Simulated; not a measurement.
## Al_N in AlN (P6_3mc), charge 0

Aim: the structure, spin and electronic states of Al_N in AlN (P6_3mc) with charge 0. The model is a cell of 72 host atoms with 1 N taken out and 1 Al put in.

Program: an electronic-structure code. Level of theory: plane-wave PAW DFT, r2SCAN; relaxation and single points of a defect supercell. Results are calculated unless marked as measured.

### 1. The structure

The cell holds 72 atoms: 37 Al and 35 N. Its edges and angles: a = 9.320 Å, b = 9.320 Å, c = 9.956 Å, α = 90.0°, β = 90.0°, γ = 120.0°. It derives from AlN (space group P6_3mc). Nearest the centre at fractional (0.556, 0.444, 0.440): Al35 at 0.00 Å, Al26 at 1.89 Å, Al58 at 1.89 Å, Al34 at 1.89 Å, Al33 at 1.90 Å, N28 at 3.07 Å, N32 at 3.07 Å, N60 at 3.07 Å.

Structure file:

```xyz
72
Lattice="9.3196 0.0000 0.0000 -4.6598 8.0710 0.0000 0.0000 0.0000 9.9565" Properties=species:S:1:pos:R:3 pbc="T T T"
Al    1.5533    0.8968    2.4852
Al    0.0000    1.7936    4.9743
N     1.5533    0.8968    4.3848
N     0.0000    1.7936    1.8957
Al    1.5533    0.8968    7.4634
Al    0.0000    1.7936    9.9525
N     1.5533    0.8968    9.3631
N     0.0000    1.7936    6.8739
Al    0.0000    3.5871    2.4852
Al   -1.5533    4.4839    4.9743
N     0.0000    3.5871    4.3848
N    -1.5533    4.4839    1.8957
Al    0.0000    3.5871    7.4634
Al   -1.5533    4.4839    9.9525
N     0.0000    3.5871    9.3631
N    -1.5533    4.4839    6.8739
Al   -1.5533    6.2774    2.4852
Al   -3.1065    7.1742    4.9743
N    -1.5533    6.2774    4.3848
N    -3.1065    7.1742    1.8957
Al   -1.5533    6.2774    7.4634
Al   -3.1065    7.1742    9.9525
N    -1.5533    6.2774    9.3631
N    -3.1065    7.1742    6.8739
Al    4.6598    0.8968    2.4852
Al    3.1065    1.7936    4.9743
N     4.6598    0.8968    4.3848
N     3.1065    1.7936    1.8957
Al    4.6598    0.8968    7.4634
Al    3.1065    1.7936    9.9525
N     4.6598    0.8968    9.3631
N     3.1065    1.7936    6.8739
Al    3.1065    3.5871    2.4852
Al    1.5533    4.4839    4.9743
Al    3.1065    3.5871    4.3848
N     1.5533    4.4839    1.8957
Al    3.1065    3.5871    7.4634
Al    1.5533    4.4839    9.9525
N     3.1065    3.5871    9.3631
N     1.5533    4.4839    6.8739
Al    1.5533    6.2774    2.4852
Al    0.0000    7.1742    4.9743
N     1.5533    6.2774    4.3848
N     0.0000    7.1742    1.8957
Al    1.5533    6.2774    7.4634
Al    0.0000    7.1742    9.9525
N     1.5533    6.2774    9.3631
N     0.0000    7.1742    6.8739
Al    7.7663    0.8968    2.4852
Al    6.2130    1.7936    4.9743
N     7.7663    0.8968    4.3848
N     6.2130    1.7936    1.8957
Al    7.7663    0.8968    7.4634
Al    6.2130    1.7936    9.9525
N     7.7663    0.8968    9.3631
N     6.2130    1.7936    6.8739
Al    6.2130    3.5871    2.4852
Al    4.6598    4.4839    4.9743
N     6.2130    3.5871    4.3848
N     4.6598    4.4839    1.8957
Al    6.2130    3.5871    7.4634
Al    4.6598    4.4839    9.9525
N     6.2130    3.5871    9.3631
N     4.6598    4.4839    6.8739
Al    4.6598    6.2774    2.4852
Al    3.1065    7.1742    4.9743
N     4.6598    6.2774    4.3848
N     3.1065    7.1742    1.8957
Al    4.6598    6.2774    7.4634
Al    3.1065    7.1742    9.9525
N     4.6598    6.2774    9.3631
N     3.1065    7.1742    6.8739
```

The host's dielectric constants go in as inputs: (4.49, 4.49, 4.72) for the electrons alone, (8.15, 8.15, 9.65) with the ions, computed on the host (DFPT, PBEsol, on the r2SCAN cell), and a cell off the functional's own equilibrium shifts the ionic part.

The cell's shortest repeat is 9.3 Å.

### 2. Relaxing the atoms, r2SCAN

Each atom starts 0.05 Å or so off its site in a random direction: a symmetric start keeps its symmetry, and would miss off-centre moves and Jahn–Teller distortions. Forces are taken at one point at (¼, ¼, ¼).

A first try with fixed occupations did not converge (80 cycles in all, 71 s). This run has a Fermi–Dirac width of 0.01 eV.

Input file q0.relax_smeared/input.yaml:

```yaml
crystal:
  lattice:
    - [3.10652185, 3.0e-08, 0.0]
    - [-1.55326095, 2.69032682, 0.0]
    - [0.0, 0.0, 4.97823886]
  atoms:
    - { symbol: Al, position: [0.66666667, 0.33333333, 0.49920333] }
    - { symbol: Al, position: [0.33333333, 0.66666667, 0.99920333] }
    - { symbol: "N", position: [0.66666667, 0.33333333, 0.88079667] }
    - { symbol: "N", position: [0.33333333, 0.66666667, 0.38079667] }
  supercell: [3, 3, 2]
  defects: [{ substitution: { at: 34, symbol: Al } }]
basis:
  ecutwfc: 500
  xc_grid: 2
hamiltonian:
  xc: r2scan
  pseudopotentials: { kind: paw, paw: { folder: soft_1 } }
kpoints:
  mp_grid: { grid: [1, 1, 1], shift: [0.25, 0.25, 0.25] }
scf:
  occupations: { method: fermi_dirac, width: 0.01 }
  max_iter: 80
output:
  forces: true
  charged_corrections: { epsilon: [4.49, 4.49, 4.72], static_epsilon: [8.15, 8.15, 9.65] }
relax:
  f_tol: 0.02
  max_steps: 80
  random_displacement: { amplitude: 0.05, seed: 270 }
checkpoint:
  write: "../q0.relax_smeared.run"
  compress: false
  write_wavefunctions: true
  write_every: 100000
```

On the command line:

```bash
$ dft run input.yaml --threads 4 --pin off --max-ram 7536MiB --backend cpu --events-out ev --progress --plain --runs-dir out
```

Numbers of over 12 decimals in the logs are rounded to 6 here.

What it wrote:

```text
[... repeated set-up lines and file paths are left out, and long positions are rounded to six places ...]
Engine: dft, aarch64-unknown-linux-gnu
Pseudopotentials: kind: paw
Pseudopotential: Al, paw, valence charge 3, recommended cutoff 500 eV (meta_gga), soft_1/Al.paw
Pseudopotential: N, paw, valence charge 5, recommended cutoff 500 eV (meta_gga), soft_1/N.paw
Functional definition: r2SCAN
  parameter k0 = 0.174
  parameter k1 = 0.065
  parameter a1 = 4.9479
  exchange = r2scan_x(k0 = k0, k1 = k1, a1 = a1)
  correlation = r2scan_c
Crystal: 72 atoms, lattice volume = 748.907 Å³
Basis set: ecut = 500 eV, 18913 PW (Γ), exchange–correlation on 144×144×150 points (8 copies of the dense FFT grid, shifted against one another)
Bands: 215, of which v1, the nominal top of the filled ones, is band 143 counted from 1 (142 counted from 0)
Symmetry: 1 space group operations
k-points: 1
Non-local potential: Al, projectors of the file, l = 0: 2, l = 1: 2, l = 2: 1
Non-local potential: N, projectors of the file, l = 0: 2, l = 1: 2, l = 2: 1
PAW form: soft (Blöchl's): semilocal exchange-correlation on the pseudo side does not see the compensation charge
PAW frozen core: Al, regenerated for the run's functional (the file was generated under x = pbe(κ = 0.804, μ = 0.219515), c = pbe(β = 0.066725))
PAW frozen core: N, regenerated for the run's functional (the file was generated under x = pbe(κ = 0.804, μ = 0.219515), c = pbe(β = 0.066725))
PAW one-centre angular grid: Al, 302 points (default); XC on 160 Gauss nodes
PAW one-centre angular grid: N, 302 points (default); XC on 160 Gauss nodes
Initial density: superposition of atomic densities (chi_scale 0.1, normalization cell, long waves kept (reshape's long-wave potential 0.34 eV rms))
Initial wavefunctions: pseudopotential atomic-orbital guess
Functional: x = r2scan, c = r2scan; τ floored in thin density (d = 2e-4 eV/Å³)
SCF iter   1: F=—  HF=-33593.543627 eV  |F-HF|=—  |Δ(HF+E_count)|=         —  Δρ=1.30e-1  dr2=1.61e2  dr2_τ=1.82e1  ethr=3.10e-3  ⟨swp⟩=6.0  Hψ=928  notcnv=0  defer=30
preconditioner: auto → Resta (q_TF=auto, 2.324 Å⁻¹)  ε∞=3.4  [insulator: Δε(μ)=0.285 eV  Ē_g=14.836 eV  σ=0.010 eV  W_gap=1.00  n_scr=144 (ndim 8)  ℏωp=22.9 eV  f_vac=0.000  D(μ)=0.00/eV (n_scr^D=0)  ε∞_Penn≈3.4]
SCF iter   2: F=—  HF=-33554.617195 eV  |F-HF|=—  |Δ(HF+E_count)|=    3.89e1  Δρ=4.67e-2  dr2=1.41e1  dr2_τ=3.39e0  ethr=3.10e-3  ⟨swp⟩=4.0  Hψ=490  notcnv=0  defer=65
SCF iter   3: F=—  HF=-33557.566674 eV  |F-HF|=—  |Δ(HF+E_count)|=    2.95e0  Δρ=2.46e-2  dr2=3.80e0  dr2_τ=1.80e-1  ethr=3.10e-3  ⟨swp⟩=4.0  Hψ=466  notcnv=0  defer=63
SCF iter   4: F=—  HF=-33558.475700 eV  |F-HF|=—  |Δ(HF+E_count)|=   9.09e-1  Δρ=1.73e-2  dr2=3.27e0  dr2_τ=1.43e-1  ethr=1.33e-3  ⟨swp⟩=4.0  Hψ=372  notcnv=0  defer=63
SCF iter   5: F=—  HF=-33557.933028 eV  |F-HF|=—  |Δ(HF+E_count)|=   5.43e-1  Δρ=8.79e-3  dr2=8.31e-1  dr2_τ=8.18e-3  ethr=1.14e-3  ⟨swp⟩=4.0  Hψ=270  notcnv=0  defer=63
SCF iter   6: F=—  HF=-33557.858279 eV  |F-HF|=—  |Δ(HF+E_count)|=   7.47e-2  Δρ=1.07e-2  dr2=1.33e0  dr2_τ=2.20e-2  ethr=2.90e-4  ⟨swp⟩=2.0  Hψ=259  notcnv=0  defer=63
SCF iter   7: F=—  HF=-33557.813948 eV  |F-HF|=—  |Δ(HF+E_count)|=   4.43e-2  Δρ=5.13e-3  dr2=3.02e-1  dr2_τ=4.74e-3  ethr=2.90e-4  ⟨swp⟩=2.0  Hψ=159  notcnv=0  defer=63
SCF iter   8: F=—  HF=-33557.806166 eV  |F-HF|=—  |Δ(HF+E_count)|=   7.78e-3  Δρ=2.58e-3  dr2=7.33e-2  dr2_τ=1.34e-3  ethr=1.06e-4  ⟨swp⟩=2.0  Hψ=160  notcnv=0  defer=63
SCF iter   9: F=—  HF=-33557.801828 eV  |F-HF|=—  |Δ(HF+E_count)|=   4.34e-3  Δρ=1.68e-3  dr2=3.24e-2  dr2_τ=2.91e-4  ethr=2.56e-5  ⟨swp⟩=2.0  Hψ=154  notcnv=0  defer=63
SCF iter  10: F=—  HF=-33557.805531 eV  |F-HF|=—  |Δ(HF+E_count)|=   3.70e-3  Δρ=4.04e-3  dr2=1.88e-1  dr2_τ=2.04e-3  ethr=1.13e-5  ⟨swp⟩=3.0  Hψ=276  notcnv=0  defer=63  recentre
SCF iter  11: F=—  HF=-33557.799238 eV  |F-HF|=—  |Δ(HF+E_count)|=   6.29e-3  Δρ=1.40e-3  dr2=2.29e-2  dr2_τ=2.81e-4  ethr=1.13e-5  ⟨swp⟩=2.0  Hψ=159  notcnv=0  defer=63
SCF iter  12: F=—  HF=-33557.798921 eV  |F-HF|=—  |Δ(HF+E_count)|=   3.17e-4  Δρ=1.28e-3  dr2=1.87e-2  dr2_τ=2.42e-4  ethr=7.99e-6  ⟨swp⟩=2.0  Hψ=160  notcnv=0  defer=63
SCF iter  13: F=—  HF=-33557.798336 eV  |F-HF|=—  |Δ(HF+E_count)|=   5.86e-4  Δρ=2.98e-4  dr2=1.00e-3  dr2_τ=4.64e-5  ethr=6.54e-6  ⟨swp⟩=1.0  Hψ=152  notcnv=0  defer=63
SCF iter  14: F=—  HF=-33557.797860 eV  |F-HF|=—  |Δ(HF+E_count)|=   4.75e-4  Δρ=2.26e-4  dr2=5.55e-4  dr2_τ=6.69e-6  ethr=3.50e-7  ⟨swp⟩=2.0  Hψ=216  notcnv=0  defer=63
SCF iter  15: F=—  HF=-33557.797845 eV  |F-HF|=—  |Δ(HF+E_count)|=   1.48e-5  Δρ=1.55e-4  dr2=2.72e-4  dr2_τ=4.92e-6  ethr=1.94e-7  ⟨swp⟩=2.0  Hψ=153  notcnv=0  defer=63
SCF iter  16: F=—  HF=-33557.797846 eV  |F-HF|=—  |Δ(HF+E_count)|=   5.79e-7  Δρ=1.18e-4  dr2=1.58e-4  dr2_τ=1.07e-6  ethr=9.52e-8  ⟨swp⟩=1.0  Hψ=152  notcnv=0  defer=63
SCF iter  17: F=—  HF=-33557.797840 eV  |F-HF|=—  |Δ(HF+E_count)|=   5.62e-6  Δρ=3.67e-5  dr2=1.38e-5  dr2_τ=1.49e-7  ethr=5.53e-8  ⟨swp⟩=1.0  Hψ=152  notcnv=0  defer=63
SCF iter  18: F=-33557.797838 eV  HF=-33557.797840 eV  |F-HF|=2.14e-6  |Δ(HF+E_count)|=   1.30e-8  Δρ=1.78e-5  dr2=3.51e-6  dr2_τ=3.08e-8  ethr=3.50e-9  ⟨swp⟩=3.0  Hψ=471  notcnv=0
SCF 1 converged in 18 iterations: F = -33557.797838 eV  dr2 = 3.51e-6
  greatest PAW one-centre occupation: 0.804 electrons in one spin orbital (limit 2), on the N atom at site 63 (counted from 0), in its partial waves of l = 0
relax step   1: F+E_penalty+E_count = -33557.79783825 eV  Δ(F+E_penalty+E_count) = +0.000e0 eV  max|allowed force component| = 1.208e1 eV/Å  Δτ_max = 0.0000 Å  (18 SCF iters, dr2 threshold 1.00e-5 eV, accepted)
[... the SCF cycles and remarks between the steps are left out from here to the last step ...]
relax step   2: F+E_penalty+E_count = -33565.34798788 eV  Δ(F+E_penalty+E_count) = -7.550e0 eV  max|allowed force component| = 4.797e0 eV/Å  Δτ_max = 0.1949 Å  (13 SCF iters, dr2 threshold 1.00e-4 eV, accepted)
relax step   3: F+E_penalty+E_count = -33568.41688667 eV  Δ(F+E_penalty+E_count) = -3.069e0 eV  max|allowed force component| = 1.128e0 eV/Å  Δτ_max = 0.1966 Å  (8 SCF iters, dr2 threshold 1.00e-4 eV, accepted)
relax step   4: F+E_penalty+E_count = -33568.82388765 eV  Δ(F+E_penalty+E_count) = -4.070e-1 eV  max|allowed force component| = 7.059e-1 eV/Å  Δτ_max = 0.2000 Å  (6 SCF iters, dr2 threshold 7.96e-5 eV, accepted)
relax step   5: F+E_penalty+E_count = -33568.98740700 eV  Δ(F+E_penalty+E_count) = -1.635e-1 eV  max|allowed force component| = 4.123e-1 eV/Å  Δτ_max = 0.0540 Å  (5 SCF iters, dr2 threshold 3.11e-5 eV, accepted)
[...]
relax step  24: F+E_penalty+E_count = -33569.22184254 eV  Δ(F+E_penalty+E_count) = -1.018e-2 eV  max|allowed force component| = 3.162e-1 eV/Å  Δτ_max = 0.0605 Å  (5 SCF iters, dr2 threshold 1.00e-4 eV, accepted)
relax step  25: F+E_penalty+E_count = -33569.25350558 eV  Δ(F+E_penalty+E_count) = -3.166e-2 eV  max|allowed force component| = 1.444e-1 eV/Å  Δτ_max = 0.0308 Å  (4 SCF iters, dr2 threshold 6.98e-5 eV, accepted)
relax step  26: F+E_penalty+E_count = -33569.27268918 eV  Δ(F+E_penalty+E_count) = -1.918e-2 eV  max|allowed force component| = 1.906e-1 eV/Å  Δτ_max = 0.1021 Å  (6 SCF iters, dr2 threshold 4.35e-6 eV, accepted)
relax step  27: F+E_penalty+E_count = -33569.29589180 eV  Δ(F+E_penalty+E_count) = -2.320e-2 eV  max|allowed force component| = 1.939e-1 eV/Å  Δτ_max = 0.1219 Å  (6 SCF iters, dr2 threshold 7.57e-6 eV, accepted)
relax step  28: F+E_penalty+E_count = -33569.14535801 eV  Δ(F+E_penalty+E_count) = +1.505e-1 eV  max|allowed force component| = 6.713e-1 eV/Å  Δτ_max = 0.2000 Å  (6 SCF iters, dr2 threshold 3.76e-5 eV, rejected (line search))
relax step  29: F+E_penalty+E_count = -33569.32718342 eV  Δ(F+E_penalty+E_count) = -3.129e-2 eV  max|allowed force component| = 8.120e-2 eV/Å  Δτ_max = 0.0976 Å  (8 SCF iters, accepted)
relax step  30: F+E_penalty+E_count = -33569.32642451 eV  Δ(F+E_penalty+E_count) = +7.589e-4 eV  max|allowed force component| = 1.671e-1 eV/Å  Δτ_max = 0.0836 Å  (7 SCF iters, dr2 threshold 1.16e-6 eV, rejected (line search))
relax step  31: F+E_penalty+E_count = -33569.33246364 eV  Δ(F+E_penalty+E_count) = -5.280e-3 eV  max|allowed force component| = 3.762e-2 eV/Å  Δτ_max = 0.0411 Å  (7 SCF iters, accepted)
relax step  32: F+E_penalty+E_count = -33569.30744343 eV  Δ(F+E_penalty+E_count) = +2.502e-2 eV  max|allowed force component| = 3.028e-1 eV/Å  Δτ_max = 0.0500 Å  (7 SCF iters, rejected (line search))
relax step  33: F+E_penalty+E_count = -33569.33334472 eV  Δ(F+E_penalty+E_count) = -8.811e-4 eV  max|allowed force component| = 4.120e-2 eV/Å  Δτ_max = 0.0244 Å  (7 SCF iters, accepted)
relax step  34: F+E_penalty+E_count = -33569.33214590 eV  Δ(F+E_penalty+E_count) = +1.199e-3 eV  max|allowed force component| = 1.407e-1 eV/Å  Δτ_max = 0.0119 Å  (6 SCF iters, rejected (line search))
SCF iter   1: F=—  HF=-33569.334538 eV  |F-HF|=—  |Δ(HF+E_count)|=         —  Δρ=3.87e-4  dr2=1.67e-3  dr2_τ=3.14e-3  ethr=4.84e-6  ⟨swp⟩=5.0  Hψ=609  notcnv=0  defer=63
SCF iter   2: F=—  HF=-33569.334261 eV  |F-HF|=—  |Δ(HF+E_count)|=   2.77e-4  Δρ=2.05e-4  dr2=3.56e-4  dr2_τ=7.13e-6  ethr=5.85e-7  ⟨swp⟩=2.0  Hψ=251  notcnv=0  defer=63
SCF iter   3: F=—  HF=-33569.334199 eV  |F-HF|=—  |Δ(HF+E_count)|=   6.18e-5  Δρ=5.77e-5  dr2=2.47e-5  dr2_τ=2.92e-6  ethr=1.25e-7  ⟨swp⟩=2.0  Hψ=260  notcnv=0  defer=63
SCF iter   4: F=—  HF=-33569.333699 eV  |F-HF|=—  |Δ(HF+E_count)|=   5.00e-4  Δρ=1.92e-5  dr2=2.60e-6  dr2_τ=2.83e-7  ethr=8.64e-9  ⟨swp⟩=2.0  Hψ=283  notcnv=0  defer=63
SCF iter   5: F=—  HF=-33569.333699 eV  |F-HF|=—  |Δ(HF+E_count)|=   5.16e-7  Δρ=6.63e-6  dr2=3.03e-7  dr2_τ=4.64e-8  ethr=9.10e-10  ⟨swp⟩=2.0  Hψ=294  notcnv=0  defer=63
SCF iter   6: F=-33569.333699 eV  HF=-33569.333699 eV  |F-HF|=7.95e-9  |Δ(HF+E_count)|=   4.96e-8  Δρ=2.03e-6  dr2=2.98e-8  dr2_τ=4.51e-9  ethr=3.50e-11  ⟨swp⟩=4.0  Hψ=507  notcnv=0
SCF 35 converged in 6 iterations: F = -33569.333699 eV  dr2 = 2.98e-8
relax step  35: F+E_penalty+E_count = -33569.33369928 eV  Δ(F+E_penalty+E_count) = -3.546e-4 eV  max|allowed force component| = 1.330e-2 eV/Å  Δτ_max = 0.0033 Å  (6 SCF iters, accepted)
NSCF: frozen V_eff on 1 k-points
the band table was solved once a step of the walk had ended and its energy, with any forces and stress, was formed, with the checks that follow a solve (1011 applications of the Hamiltonian). They found nothing against the state; [...]
iter 1 solved again at ethr=1.05e-11 eV; its pass at ethr=3.10e-3 eV (dr2=2.99e-8 eV) is discarded
SCF iter   1: F=—  HF=-33569.333699 eV  |F-HF|=—  |Δ(HF+E_count)|=         —  Δρ=2.03e-6  dr2=2.98e-8  dr2_τ=4.50e-9  ethr=1.05e-11  ⟨swp⟩=1.0  Hψ=600  notcnv=0
SCF iter   2: F=-33569.333699 eV  HF=-33569.333699 eV  |F-HF|=3.33e-9  |Δ(HF+E_count)|=   1.72e-9  Δρ=8.69e-7  dr2=4.73e-9  dr2_τ=7.62e-10  ethr=1.04e-11  ⟨swp⟩=3.0  Hψ=496  notcnv=0
SCF 36 converged in 2 iterations: F = -33569.333699 eV  dr2 = 4.73e-9
NSCF: frozen V_eff on 1 k-points
the band table was solved once a step of the walk had ended and its energy, with any forces and stress, was formed, with the checks that follow a solve (773 applications of the Hamiltonian). They found nothing against the state; [...]
SCF converged after 2 iterations
Free energy (F): -33569.333699 eV
Harris-Foulkes:  -33569.333699 eV  (|F-HF|=3.33e-9)
Internal energy: -33569.333699 eV  (E = F + TS)
E sigma→0 (E₀):  -33569.333699 eV
Fermi energy:    10.419346 eV
--- Per-component energies (eV) ---
  E_band       = 446.409507
  E_kinetic    = 5591.393104
  E_local      = -7552.479962  (includes V_loc(G=0)·N_el)
  E_nonlocal   = 1554.469535
  E_hartree    = 2850.385338
  E_xc         = -3448.142469
  E_vxc        = -4199.232304  (∫ρ·V_xc dr)
  E_paw        = -22127.899916  (= ΣΔE_a)
  E_vpaw       = -871.564367  (= ΣTr[D̂ρ^β])
  E_aug_tail   = 0.000288  (compensation charges beyond the density's cutoff)
  E_vtau       = 223.052750  (kinetic-family band-sum trace: ∫τ·v_τ [+ j·A + Jᵃ·Aᵃ] dr)
  E_ewald      = -10433.800850
  E_core_change = -3.258768  (= ΣΔE_core)
  E_smearing   = -0.000000  (= −TS)
  E_closure    = 0.000000  (closes the sum)
  Σ components = -33569.333699   (vs F -33569.333699, Δ=0.00e0)
--- Forces (eV/Å), atoms counted from 1 ---
  atom   1  Al    -0.00447233     0.00267706    -0.00128432
  atom   2  Al    -0.00681313     0.00194869    -0.00077473
  [... 23 atoms left out ...]
  atom  26  Al     0.00044944     0.00571646     0.00064011
  [... 1 atom left out ...]
  atom  28  N     -0.00102142     0.00354543    -0.00524909
  [... 3 atoms left out ...]
  atom  32  N      0.00148309     0.00098416     0.00368427
  atom  33  Al     0.00176641     0.00459185     0.00567471
  atom  34  Al     0.00284867     0.00874792    -0.00033670
  atom  35  Al     0.00369979    -0.00477143    -0.00554533
  [... 4 atoms left out ...]
  atom  40  N     -0.00389735     0.00505576    -0.00138365
  [... 17 atoms left out ...]
  atom  58  Al    -0.00239841     0.00226407    -0.00112141
  [... 1 atom left out ...]
  atom  60  N     -0.00624048     0.00005513    -0.00345756
  [... 3 atoms left out ...]
  atom  64  N      0.00045070     0.00147536     0.00595293
  [... 8 atoms left out ...]
  max |Σ_I F_I| component: 1.26e-3 eV/Å
--- Band table (eV) ---
  k-point 0: bands = ["-8.8005", "-8.5044", "-8.4451", "-8.2553", [... 207 left out ...] "17.8674", "17.9942", "18.0108", "18.1506"]
--- Relaxed structure (35 steps of the walk, 28 accepted, 0 SCFs on fresh bases) ---
  F+E_penalty+E_count = -33569.33369928 eV   max|allowed force component| = 1.330e-2 eV/Å
  atoms:
    - { symbol: Al, position: [0.225342, 0.110783, 0.250528] }
    - { symbol: Al, position: [0.110338, 0.223803, 0.500359] }
    [... 23 atoms left out ...]
    - { symbol: Al, position: [0.425822, 0.208194, 0.501681] }
    [... 1 atom left out ...]
    - { symbol: N, position: [0.435764, 0.198080, 0.167595] }
    [... 3 atoms left out ...]
    - { symbol: N, position: [0.442373, 0.220898, 0.695568] }
    - { symbol: Al, position: [0.571695, 0.428191, 0.167800] }
    - { symbol: Al, position: [0.427348, 0.572224, 0.529586] }
    - { symbol: Al, position: [0.539210, 0.461961, 0.390672] }
    [... 4 atoms left out ...]
    - { symbol: N, position: [0.439094, 0.560767, 0.714056] }
    [... 17 atoms left out ...]
    - { symbol: Al, position: [0.792510, 0.574595, 0.501942] }
    [... 1 atom left out ...]
    - { symbol: N, position: [0.801903, 0.564183, 0.167596] }
    [... 3 atoms left out ...]
    - { symbol: N, position: [0.779337, 0.557781, 0.695824] }
    [... 8 atoms left out ...]
```

Run time: 6.8 min. Hardware: 4 threads of Arm Neoverse V1, shared host; peak memory 1.6 GiB; 26 min of CPU time.

The steps of the relaxation (22 of 35):

| step | energy less that of the first step (eV) | largest force component (eV/Å) |
| --- | --- | --- |
| 1 | 0.0000 | 12.0801 |
| 3 | -10.6190 | 1.1282 |
| 4 | -11.0261 | 0.7059 |
| 6 | -11.3004 | 0.2590 |
| 7 | -11.3440 | 0.1421 |
| 9 | -11.3551 | 0.0490 |
| 11 | -11.3619 | 0.1660 |
| 12 | -11.3412 | 0.3261 |
| 14 | -11.3501 | 0.3256 |
| 16 | -11.3786 | 0.2066 |
| 17 | -11.3815 | 0.1064 |
| 19 | -11.3841 | 0.0312 |
| 20 | -11.3851 | 0.0242 |
| 22 | -11.4038 | 0.2252 |
| 24 | -11.4240 | 0.3162 |
| 25 | -11.4557 | 0.1444 |
| 27 | -11.4981 | 0.1939 |
| 29 | -11.5293 | 0.0812 |
| 30 | -11.5286 | 0.1671 |
| 32 | -11.5096 | 0.3028 |
| 33 | -11.5355 | 0.0412 |
| 35 | -11.5359 | 0.0133 |

Relaxation steps 12, 14, 16, 28, 30, 32, 34 were tried and not accepted.

The atoms that moved most (Å, from the sites as typed, ahead of the random displacement, the mean shift of all atoms taken out):

| atom | dx | dy | dz | length |
| --- | --- | --- | --- | --- |
| Al33 | 0.228 | -0.133 | -0.810 | 0.852 |
| Al35 | -0.232 | 0.139 | -0.491 | 0.560 |
| Al34 | -0.235 | 0.133 | 0.303 | 0.406 |
| N28 | 0.034 | -0.197 | -0.223 | 0.299 |
| N60 | 0.187 | 0.068 | -0.223 | 0.298 |
| N40 | -0.072 | 0.040 | 0.240 | 0.254 |
| Al62 | 0.136 | 0.068 | -0.165 | 0.224 |
| Al30 | 0.009 | -0.152 | -0.165 | 0.224 |

The largest force component ends at 0.0133 eV/Å, within the tolerance of 0.02 eV/Å. The energy fell by 11.54 eV, counted from the randomly displaced start.

Neighbours of Al35 at the end:

| atom | distance (Å) |
| --- | --- |
| Al34 | 2.264 |
| Al33 | 2.283 |
| Al58 | 2.329 |
| Al26 | 2.331 |
| N36 | 2.384 |
| N43 | 2.998 |
| N11 | 3.005 |
| N60 | 3.083 |
| N28 | 3.089 |

[end of part 1 of 2]

[Logs are printed without paths, hosts, clocks, repeated set-up lines and the standing remarks that a program may print on its own settings, such as how far it seeks lower states.]

[Hosts, paths, dates, database ids (printed as entryN), source tags and the programs' standing remarks are cut or masked in the printed files.]

[A defect's name tells the site on which it was built; relaxed atoms can leave that site.]

[For some hosts the program warned that the k-mesh of the response run may be too coarse for force constants and the static dielectric constant; such warnings are not shown here.]
